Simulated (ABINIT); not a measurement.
**K2PtBr6 (Fm-3m): zone-centre phonons**

Aim: the zone-centre modes of K2PtBr6 (Fm-3m).

Calculated with ABINIT 10.8.3; DFT LDA, scalar-relativistic, plane waves, JTH PAW pseudopotentials.

The database entry behind the starting cell is an old determination (1931), so it need not match the best structure at ambient conditions.

## Step 1: Set-up

It takes space group Fm-3m (No. 225, cubic). The conventional cell has a = 10.350 Å, b = 10.350 Å, c = 10.350 Å, α = 90.00°, β = 90.00°, γ = 90.00°. Nearest to K lie 12 Br at 3.66 Å. Pt has 6 Br at 2.48 Å nearest. Nearest to Br lie 1 Pt at 2.48 Å and 4 K at 3.66 Å. Farther neighbours and most contacts between anions are not listed.

## Step 2: A first look

A first run with smearing and empty bands tells whether the crystal has a gap, which decides between fixed occupations and smearing later on.

probe.abi reads:

```
# ground state
tolvrs 1.0d-08
prtden 1
prtwf 1

# basis, mesh and filling
ecut 18.0
pawecutdg 36.0
ngkpt 4 4 4
nshiftk 1
shiftk 0.0 0.0 0.0
istwfk *1
occopt 7
tsmear 0.005
nband 47
nstep 100
diemac 9.0
prtebands 0
prtgsr 0

# cell and atoms
acell 13.83006493 13.83006493 13.83006493
rprim 
    0.0 0.7071067812 0.7071067812
    0.7071067812 0.0 0.7071067812
    0.7071067812 0.7071067812 0.0
ntypat 3
znucl 19 78 35
natom 9
typat 1 1 2 3 3 3 3 3 3
xred 
    0.25 0.25 0.25
    0.75 0.75 0.75
    0.0 0.0 0.0
    0.7600000000 0.2400000000 0.2400000000
    0.2400000000 0.7600000000 0.2400000000
    0.2400000000 0.7600000000 0.7600000000
    0.7600000000 0.2400000000 0.7600000000
    0.2400000000 0.2400000000 0.7600000000
    0.7600000000 0.7600000000 0.2400000000
pp_dirpath "./pseudo"
pseudos "K.xml, Pt.xml, Br.xml"
```

Run with:

```
OMP_NUM_THREADS=1 mpirun -n 8 abinit probe.abi > probe.log
```

Numbers of over 12 decimals in the logs are rounded to 6 here.

probe.abo, the main output file:

```text
[banners, grids, parts of the stress and lines that vanish by symmetry left out]
- input  file    -> probe.abi
- output file    -> probe.abo
- root for input  files -> probei
[...]
Symmetries : space group Fm -3 m (#225); Bravais cF (face-center cubic)
[...]
mpw =        6855          nfft =      157464          nkpt =           8
[...]
== DATASET  1 ==================================================================
[...]
cutoff_energies: {ecut:  18.0, pawecutdg:  36.0, }
[...]
ETOT  1  -166.53076182346    -1.665E+02 1.016E-01 3.695E+01
 ETOT  2  -167.01952869160    -4.888E-01 9.427E-03 4.354E+01
 ETOT  3  -166.80355459043     2.160E-01 6.715E-03 5.477E+00
 ETOT  4  -166.83009040221    -2.654E-02 1.234E-03 1.085E+00
 ETOT  5  -166.82967301233     4.174E-04 6.714E-04 2.424E-01
[...]
ETOT 18  -166.82935280727     6.588E-11 2.180E-05 3.636E-08
 ETOT 19  -166.82935280713     1.354E-10 1.304E-05 4.423E-09
 At SCF step   19       nres2   =  4.42E-09 < tolvrs=  1.00E-08 =>converged.
[...]
sigma(1 1)=  8.03267254E-05  sigma(3 2)=  0.00000000E+00
  sigma(2 2)=  8.03267254E-05  sigma(3 1)=  0.00000000E+00
  sigma(3 3)=  8.03267254E-05  sigma(2 1)=  0.00000000E+00
[...]
convergence: {deltae:  1.354E-10, res2:  4.423E-09, residm:  1.304E-05, diffor: null, }
etotal    :  -1.66829353E+02
[...]
sigma(1 1)=  8.03267254E-05  sigma(3 2)=  0.00000000E+00
  sigma(2 2)=  8.03267254E-05  sigma(3 1)=  0.00000000E+00
  sigma(3 3)=  8.03267254E-05  sigma(2 1)=  0.00000000E+00
[...]
- sigma(1 1)=  2.36329385E+00  sigma(3 2)=  0.00000000E+00
- sigma(2 2)=  2.36329385E+00  sigma(3 1)=  0.00000000E+00
- sigma(3 3)=  2.36329385E+00  sigma(2 1)=  0.00000000E+00
[...]
fcart     -1.7475374687E-19  8.7606028087E-20  9.6373526443E-20
           strten      8.0326725386E-05  8.0326725386E-05  8.0326725386E-05
================================================================================

[key lines of the parts left out:]
pressure_GPa:  -2.3633E+00
Total energy DC (eV): -9.58499370149087E+05
```

Wall time 30 s (8 MPI ranks of Arm Neoverse V2, shared host).

Numbers from this step:

```yaml
volume_per_atom: 30.80 Å³
pressure: -2.363 GPa
gap_on_the_k_mesh: 0.8876 eV
```

A gap of 0.89 eV opens on this mesh, so the crystal is taken as an insulator; the printed pressure holds the stress of the finite basis too.

## Step 3: Relaxing the cell and atoms

The harmonic expansion needs vanishing forces, and a free crystal bears no stress, so cell and atoms are brought to rest. Stress is more sensitive to the basis than forces are: the last 3 Ha under the cutoff are smoothed with ecutsm, and the cutoff is raised above that of the later runs.

relax.abi reads:

```
# relaxation
ionmov 2
optcell 2
dilatmx 1.08
ntime 40
tolmxf 1.0d-05
tolvrs 1.0d-14
prtwf 0
prtden 0
chksymtnons 0

# basis, mesh and filling
ecut 24.0
ecutsm 3.0
pawecutdg 48.0
ngkpt 4 4 4
nshiftk 1
shiftk 0.0 0.0 0.0
istwfk *1
occopt 1
nband 35
nstep 100
diemac 9.0
prtebands 0
prtgsr 0

# cell and atoms
acell 13.83006493 13.83006493 13.83006493
rprim 
    0.0 0.7071067812 0.7071067812
    0.7071067812 0.0 0.7071067812
    0.7071067812 0.7071067812 0.0
ntypat 3
znucl 19 78 35
natom 9
typat 1 1 2 3 3 3 3 3 3
xred 
    0.25 0.25 0.25
    0.75 0.75 0.75
    0.0 0.0 0.0
    0.7600000000 0.2400000000 0.2400000000
    0.2400000000 0.7600000000 0.2400000000
    0.2400000000 0.7600000000 0.7600000000
    0.7600000000 0.2400000000 0.7600000000
    0.2400000000 0.2400000000 0.7600000000
    0.7600000000 0.7600000000 0.2400000000
pp_dirpath "./pseudo"
pseudos "K.xml, Pt.xml, Br.xml"
```

Run with:

```
OMP_NUM_THREADS=1 mpirun -n 8 abinit relax.abi > relax.log
```

relax.abo, the main output file:

```text
[banners, grids, parts of the stress and lines that vanish by symmetry left out]
- input  file    -> relax.abi
- output file    -> relax.abo
- root for input  files -> relaxi
[...]
Symmetries : space group Fm -3 m (#225); Bravais cF (face-center cubic)
[...]
mpw =       13323          nfft =      373248          nkpt =           8
[...]
== DATASET  1 ==================================================================
[...]
cutoff_energies: {ecut:  24.0, pawecutdg:  48.0, }
[...]
ETOT  1  -166.32650187361    -1.663E+02 8.647E-02 3.590E+01
 ETOT  2  -166.90098146958    -5.745E-01 8.038E-03 3.131E+01
 ETOT  3  -166.80928578851     9.170E-02 2.633E-03 7.415E+00
 ETOT  4  -166.82911656505    -1.983E-02 6.745E-04 1.904E+00
 ETOT  5  -166.82923346069    -1.169E-04 1.176E-04 2.814E-01
[...]
At SCF step   33       nres2   =  4.59E-15 < tolvrs=  1.00E-14 =>converged.
[...]
sigma(1 1)=  7.98397761E-05  sigma(3 2)=  0.00000000E+00
  sigma(2 2)=  7.98397761E-05  sigma(3 1)=  0.00000000E+00
  sigma(3 3)=  7.98397761E-05  sigma(2 1)=  0.00000000E+00
[...]
convergence: {deltae:  1.450E-11, res2:  4.589E-15, residm:  9.562E-15, diffor: null, }
etotal    :  -1.66829682E+02
[...]
ETOT  1  -166.83393402206    -1.668E+02 4.888E-05 6.660E-01
[...]
At SCF step   35       nres2   =  2.82E-15 < tolvrs=  1.00E-14 =>converged.
[...]
sigma(1 1)=  6.87950168E-05  sigma(3 2)=  0.00000000E+00
  sigma(2 2)=  6.87950168E-05  sigma(3 1)=  0.00000000E+00
  sigma(3 3)=  6.87950168E-05  sigma(2 1)=  0.00000000E+00
[...]
convergence: {deltae:  5.798E-12, res2:  2.815E-15, residm:  3.199E-18, diffor: null, }
etotal    :  -1.66830803E+02
[...]
ETOT  1  -166.90604068054    -1.669E+02 2.676E-01 1.589E+01
[...]
At SCF step   44       nres2   =  6.08E-15 < tolvrs=  1.00E-14 =>converged.
[...]
sigma(1 1)=  7.78480455E-06  sigma(3 2)=  0.00000000E+00
  sigma(2 2)=  7.78480455E-06  sigma(3 1)=  0.00000000E+00
  sigma(3 3)=  7.78480455E-06  sigma(2 1)=  0.00000000E+00
[...]
convergence: {deltae: -3.951E-12, res2:  6.078E-15, residm:  1.050E-17, diffor: null, }
etotal    :  -1.66833297E+02
[...]
ETOT  1  -166.83371127862    -1.668E+02 1.449E-05 4.264E-02
[...]
At SCF step   28       nres2   =  5.31E-15 < tolvrs=  1.00E-14 =>converged.
[...]
sigma(1 1)=  1.07018325E-05  sigma(3 2)=  0.00000000E+00
  sigma(2 2)=  1.07018325E-05  sigma(3 1)=  0.00000000E+00
  sigma(3 3)=  1.07018325E-05  sigma(2 1)=  0.00000000E+00
[...]
convergence: {deltae: -2.103E-12, res2:  5.311E-15, residm:  9.099E-18, diffor: null, }
etotal    :  -1.66833543E+02
[...]
ETOT  1  -166.87699873989    -1.669E+02 6.881E-02 1.726E+01
[...]
At SCF step   30       nres2   =  5.81E-15 < tolvrs=  1.00E-14 =>converged.
[...]
sigma(1 1)=  1.97693833E-05  sigma(3 2)=  0.00000000E+00
  sigma(2 2)=  1.97693833E-05  sigma(3 1)=  0.00000000E+00
[...]
convergence: {deltae:  6.537E-13, res2:  5.808E-15, residm:  1.015E-18, diffor: null, }
etotal    :  -1.66836243E+02
[...]
ETOT  1  -166.84308668916    -1.668E+02 1.789E-03 3.129E+00
[...]
At SCF step   50       nres2   =  8.42E-15 < tolvrs=  1.00E-14 =>converged.
[...]
convergence: {deltae: -5.912E-12, res2:  8.417E-15, residm:  4.580E-19, diffor: null, }
etotal    :  -1.66836550E+02
[...]
ETOT  1  -166.83695935238    -1.668E+02 2.683E-06 8.867E-02
[...]
At SCF step   42       nres2   =  9.77E-16 < tolvrs=  1.00E-14 =>converged.
[...]
sigma(2 2)=  1.40376954E-06  sigma(3 1)=  0.00000000E+00
  sigma(3 3)=  1.40376954E-06  sigma(2 1)=  0.00000000E+00
[...]
convergence: {deltae:  1.165E-12, res2:  9.769E-16, residm:  1.647E-18, diffor: null, }
etotal    :  -1.66836576E+02
[...]
ETOT  1  -166.83660808639    -1.668E+02 3.605E-08 6.058E-03
[...]
ETOT 26  -166.83657777702    -1.009E-11 1.837E-18 1.080E-13
 ETOT 27  -166.83657777703    -6.168E-12 6.339E-18 5.540E-15
 At SCF step   27       nres2   =  5.54E-15 < tolvrs=  1.00E-14 =>converged.
[...]
sigma(1 1)=  9.78557236E-09  sigma(3 2)=  0.00000000E+00
  sigma(2 2)=  9.78557236E-09  sigma(3 1)=  0.00000000E+00
  sigma(3 3)=  9.78557236E-09  sigma(2 1)=  0.00000000E+00
[...]
convergence: {deltae: -6.168E-12, res2:  5.540E-15, residm:  6.339E-18, diffor: null, }
etotal    :  -1.66836578E+02
[...]
At Broyd/MD step   8, gradients are converged :
[...]
sigma(1 1)=  9.78557236E-09  sigma(3 2)=  0.00000000E+00
  sigma(2 2)=  9.78557236E-09  sigma(3 1)=  0.00000000E+00
  sigma(3 3)=  9.78557236E-09  sigma(2 1)=  0.00000000E+00
[...]
- sigma(1 1)=  2.87901479E-04  sigma(3 2)=  0.00000000E+00
- sigma(2 2)=  2.87901479E-04  sigma(3 1)=  0.00000000E+00
- sigma(3 3)=  2.87901479E-04  sigma(2 1)=  0.00000000E+00
[...]
fcart      3.0194421514E-23 -8.1824631778E-24 -2.3528692645E-23
           strten      9.7855723602E-09  9.7855723585E-09  9.7855723576E-09
================================================================================

[key lines of the parts left out:]
pressure_GPa:  -2.8790E-04
Total energy DC (eV): -9.58499566750534E+05
```

Elapsed: 11 min, on 8 MPI ranks; 88 min of CPU time.

Step by step:

| step | energy less that of the first step (eV) | largest force (eV/Å) | volume (Å³) |
| --- | --- | --- | --- |
| 1 | 0.0000 | 0.2587 | 277.18 |
| 2 | -0.0305 | 0.1615 | 275.19 |
| 3 | -0.0984 | 0.3518 | 265.15 |
| 4 | -0.1051 | 0.3146 | 264.91 |
| 5 | -0.1785 | 0.0385 | 254.69 |
| 6 | -0.1869 | 0.0557 | 249.67 |
| 7 | -0.1876 | 0.0135 | 249.11 |
| 8 | -0.1876 | 0.0001 | 249.04 |

| conventional cell, symmetrised | before | after | change |
| --- | --- | --- | --- |
| a (Å) | 10.350 | 9.987 | -3.5 % |
| b (Å) | 10.350 | 9.987 | -3.5 % |
| c (Å) | 10.350 | 9.987 | -3.5 % |
| volume (Å³/atom) | 30.80 | 27.67 | -10.2 % |

The atoms that moved most (Å, as changes of fractional coordinates times the final cell):

| atom | dx | dy | dz | length |
| --- | --- | --- | --- | --- |
| Br7 | 0.000 | -0.055 | 0.000 | 0.055 |
| Br6 | -0.055 | 0.000 | 0.000 | 0.055 |
| Br9 | 0.000 | 0.000 | -0.055 | 0.055 |
| Br4 | 0.055 | 0.000 | 0.000 | 0.055 |
| Br8 | 0.000 | 0.000 | 0.055 | 0.055 |
| Br5 | 0.000 | 0.055 | 0.000 | 0.055 |

The relaxed structure:

```cif
data_structure
_symmetry_space_group_name_H-M 'P 1'
_symmetry_Int_Tables_number 1
_cell_length_a 7.0620
_cell_length_b 7.0620
_cell_length_c 7.0620
_cell_angle_alpha 60.000
_cell_angle_beta 60.000
_cell_angle_gamma 60.000
_cell_volume 249.04
loop_
_atom_site_label
_atom_site_type_symbol
_atom_site_fract_x
_atom_site_fract_y
_atom_site_fract_z
_atom_site_occupancy
K1 K 0.25000 0.25000 0.25000 1
K2 K 0.75000 0.75000 0.75000 1
Pt3 Pt 0.00000 0.00000 0.00000 1
Br4 Br 0.75451 0.24549 0.24549 1
Br5 Br 0.24549 0.75451 0.24549 1
Br6 Br 0.24549 0.75451 0.75451 1
Br7 Br 0.75451 0.24549 0.75451 1
Br8 Br 0.24549 0.24549 0.75451 1
Br9 Br 0.75451 0.75451 0.24549 1
```

This step gave:

```yaml
volume_per_atom: 27.67 Å³
pressure: -2.88e-4 GPa
```

The volume changes by -10.2 % in this run and stands -10.2 % from the first cell.

## Step 4: Ground state

First-order wavefunctions inherit every error of the ground state, hence the very tight tolvrs. The mesh is shifted off Γ, since shifted meshes converge sums over the zone faster.

gs.abi reads:

```
# ground state
tolvrs 1.0d-16
prtden 1
prtwf 1

# basis, mesh and filling
ecut 18.0
pawecutdg 36.0
ngkpt 3 3 3
nshiftk 4
shiftk 
    0.5 0.5 0.5
    0.5 0.0 0.0
    0.0 0.5 0.0
    0.0 0.0 0.5
istwfk *1
occopt 1
nband 35
nstep 100
diemac 9.0
prtebands 0
prtgsr 0

# cell and atoms
acell 13.34533104 13.34533104 13.34533104
rprim 
    0.0 0.7071067812 0.7071067812
    0.7071067812 0.0 0.7071067812
    0.7071067812 0.7071067812 0.0
ntypat 3
znucl 19 78 35
natom 9
typat 1 1 2 3 3 3 3 3 3
xred 
    0.25 0.25 0.25
    0.75 0.75 0.75
    0.0 0.0 0.0
    0.7545075832 0.2454924168 0.2454924168
    0.2454924168 0.7545075832 0.2454924168
    0.2454924168 0.7545075832 0.7545075832
    0.7545075832 0.2454924168 0.7545075832
    0.2454924168 0.2454924168 0.7545075832
    0.7545075832 0.7545075832 0.2454924168
pp_dirpath "./pseudo"
pseudos "K.xml, Pt.xml, Br.xml"
```

Run with:

```
OMP_NUM_THREADS=1 mpirun -n 4 abinit gs.abi > gs.log
```

gs.abo, the main output file:

```text
[banners, grids, parts of the stress and lines that vanish by symmetry left out]
- input  file    -> gs.abi
- output file    -> gs.abo
- root for input  files -> gsi
[...]
Symmetries : space group Fm -3 m (#225); Bravais cF (face-center cubic)
[...]
mpw =        6164          nfft =      157464          nkpt =           6
[...]
== DATASET  1 ==================================================================
[...]
cutoff_energies: {ecut:  18.0, pawecutdg:  36.0, }
[...]
ETOT  1  -166.44148245550    -1.664E+02 7.890E-02 2.255E+01
 ETOT  2  -166.92823005170    -4.867E-01 3.098E-03 1.890E+01
 ETOT  3  -166.80757392271     1.207E-01 5.627E-03 4.168E+00
 ETOT  4  -166.83368308618    -2.611E-02 1.264E-03 7.764E-01
 ETOT  5  -166.83540241807    -1.719E-03 7.644E-04 2.177E-01
[...]
ETOT 44  -166.83626453271     5.400E-13 1.718E-18 1.960E-16
 ETOT 45  -166.83626453271     6.253E-13 1.087E-18 8.118E-17
 At SCF step   45       nres2   =  8.12E-17 < tolvrs=  1.00E-16 =>converged.
[...]
sigma(1 1)=  6.48367010E-07  sigma(3 2)=  0.00000000E+00
  sigma(2 2)=  6.48367010E-07  sigma(3 1)=  0.00000000E+00
  sigma(3 3)=  6.48367010E-07  sigma(2 1)=  0.00000000E+00
[...]
convergence: {deltae:  6.253E-13, res2:  8.118E-17, residm:  1.087E-18, diffor: null, }
etotal    :  -1.66836265E+02
[...]
sigma(1 1)=  6.48367010E-07  sigma(3 2)=  0.00000000E+00
  sigma(2 2)=  6.48367010E-07  sigma(3 1)=  0.00000000E+00
  sigma(3 3)=  6.48367010E-07  sigma(2 1)=  0.00000000E+00
[...]
- sigma(1 1)=  1.90756160E-02  sigma(3 2)=  0.00000000E+00
- sigma(2 2)=  1.90756160E-02  sigma(3 1)=  0.00000000E+00
- sigma(3 3)=  1.90756160E-02  sigma(2 1)=  0.00000000E+00
[...]
fcart      2.7750850129E-22 -3.3438444880E-31  1.1146148293E-31
           strten      6.4836700955E-07  6.4836700955E-07  6.4836700955E-07
================================================================================

[key lines of the parts left out:]
pressure_GPa:  -1.9076E-02
Total energy DC (eV): -9.58499558226721E+05
```

Elapsed: 82 s, on 4 MPI ranks.

Numbers from this step:

- pressure: -0.01908 GPa

The cell stands at -0.019 GPa, close enough for phonons.

## Step 5: Empty bands

Empty bands on the ground state's density check that the gap assumed so far is there in this cell.

gap.abi reads:

```
# empty bands on the ground state's density
iscf -2
getden_filepath "gso_DEN"
tolwfr 1.0d-12
nbdbuf 2
prtwf 0

# basis, mesh and filling
ecut 18.0
pawecutdg 36.0
ngkpt 4 4 4
nshiftk 1
shiftk 0.0 0.0 0.0
istwfk *1
occopt 1
nband 39
nstep 100
diemac 9.0
prtebands 0
prtgsr 0

# cell and atoms
acell 13.34533104 13.34533104 13.34533104
rprim 
    0.0 0.7071067812 0.7071067812
    0.7071067812 0.0 0.7071067812
    0.7071067812 0.7071067812 0.0
ntypat 3
znucl 19 78 35
natom 9
typat 1 1 2 3 3 3 3 3 3
xred 
    0.25 0.25 0.25
    0.75 0.75 0.75
    0.0 0.0 0.0
    0.7545075832 0.2454924168 0.2454924168
    0.2454924168 0.7545075832 0.2454924168
    0.2454924168 0.7545075832 0.7545075832
    0.7545075832 0.2454924168 0.7545075832
    0.2454924168 0.2454924168 0.7545075832
    0.7545075832 0.7545075832 0.2454924168
pp_dirpath "./pseudo"
pseudos "K.xml, Pt.xml, Br.xml"
```

Run with:

```
OMP_NUM_THREADS=1 mpirun -n 4 abinit gap.abi > gap.log
```

gap.abo, the main output file:

```text
[banners, grids, parts of the stress and lines that vanish by symmetry left out]
- input  file    -> gap.abi
- output file    -> gap.abo
- root for input  files -> gapi
[...]
Symmetries : space group Fm -3 m (#225); Bravais cF (face-center cubic)
[...]
mpw =        6183          nfft =      157464          nkpt =           8
[...]
== DATASET  1 ==================================================================
[...]
cutoff_energies: {ecut:  18.0, pawecutdg:  36.0, }
[...]
-outvars: echo values of variables after computation
            acell      1.3345331040E+01  1.3345331040E+01  1.3345331040E+01 Bohr
================================================================================
```

The job ended after 22 s (4 MPI ranks).

Numbers from this step:

* gap on the k-mesh: 0.6996 eV

In this cell the gap on the mesh is 0.70 eV, indirect (smallest direct 0.73 eV), so fixed occupations hold.

(Part 1 of 3 ends here.)

[Host names and launcher messages were left out of these logs when they were recorded.]

[Logs are printed without paths, hosts, clocks, repeated set-up lines and the standing remarks that a program may print on its own settings, such as how far it seeks lower states.]

[Hosts, paths, dates, database ids (printed as entryN), source tags and the programs' standing remarks are cut or masked in the printed files.]
